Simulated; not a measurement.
```cif
data_ti2sn
_symmetry_space_group_name_H-M 'P6_3/mmc'
_symmetry_Int_Tables_number 194
_cell_length_a 4.6530
_cell_length_b 4.6530
_cell_length_c 5.7000
_cell_angle_alpha 90.000
_cell_angle_beta 90.000
_cell_angle_gamma 120.000
_cell_volume 106.87
loop_
_atom_site_label
_atom_site_type_symbol
_atom_site_symmetry_multiplicity
_atom_site_Wyckoff_symbol
_atom_site_fract_x
_atom_site_fract_y
_atom_site_fract_z
_atom_site_occupancy
Sn1 Sn 2 c 0.66667 0.33333 0.75000 1
Ti1 Ti 2 a 0.00000 0.00000 0.50000 1
Ti2 Ti 2 d 0.66667 0.33333 0.25000 1
_calc_subject 'Ti2Sn: spectral function in the small cell's zone'
_calc_method 'DFT, r2SCAN, plane-wave PAW, default files, scalar-relativistic'
_calc_program 'unnamed code'
_calc_settings 'cutoff 500 eV, 12×12×6 k-mesh, Fermi-Dirac occupations, smearing width 0.05 eV, photon energies (21.2, 40.8, 60, 1486.7, 9251.7) eV, gaussian fwhm 0.6 eV, lorentzian fwhm at zero 0.1 eV, lorentzian slope 0.08 eV per eV, sample temperature 300 K, light linear, analyser angle 10 deg from the beam (unpolarised) or the polarisation (linear), emission gaussian fwhm 0.2 eV, DOS k mesh 12×12×8, DOS method tetrahedron, spectral half width 0.15 eV, supercell matrix ([1, 0, 0], [0, 1, 0], [0, 0, 2]), primitive lattice ([4.653, 0.0, 0.0], [-2.3265, 4.029616, 0.0], [0.0, 0.0, 2.85]) Å, paw'
_calc_cost '1 run, 17 s in all on 4 threads of AMD EPYC 9R14 (Zen 4), shared host (the runs of this entry)'
_calc_notes 'At 1486.7 eV the valence spectrum has its highest listed peaks within 13 eV at 0.7 eV (Ti 3d), 2.8 eV (Sn 5p), 4.6 eV (Sn 5p) and 8.3 eV (Sn 5s), and the deeper Sn 4d line at 21.8 eV is higher still (without the spin–orbit splitting that a measurement shows). Spin–orbit coupling is left out, which matters for the heavy atoms here. Semilocal Kohn–Sham gaps are too small.'
_calc_least_gap_of_the_main_run_on_its_meshes_and_path '0.07 eV'
_calc_valence_top_among_the_solved_points '-0.02 eV, weight 0.94 at (0.50, 0.00, 0.00) of the small cell's zone'
_calc_conduction_bottom_among_the_solved_points '0.36 eV, weight 0.67 at (0.00, 0.00, 0.14) of the small cell's zone'
_calc_weight_of_the_stored_levels_near_the_edges_6_ev_each_way_at_most_held_by_levels_of_under_half_a_state '26 %, in 6.9 levels a point'
_calc_strongest_listed_peak_within_13_ev_of_the_zero_at_1486p7_ev '2.8 eV binding, mostly Sn 5p'
_calc_strongest_listed_peak_within_13_ev_of_the_zero_at_21p2_ev '0.7 eV binding, mostly Ti 3d'
_calc_ti_3d_centre_of_the_filled_part '-1.83 eV (3.0 states an atom)'
```

[Logs are printed without paths, hosts, clocks, repeated set-up lines and the standing remarks that a program may print on its own settings, such as how far it seeks lower states.]

[Hosts, paths, dates, database ids (printed as entryN), source tags and the programs' standing remarks are cut or masked in the printed files.]

[Maps of the electrostatic potential energy from the program leave out the sawtooth potential of an applied field or a dipole correction, so their vacuum need not be flat; work functions include it.]
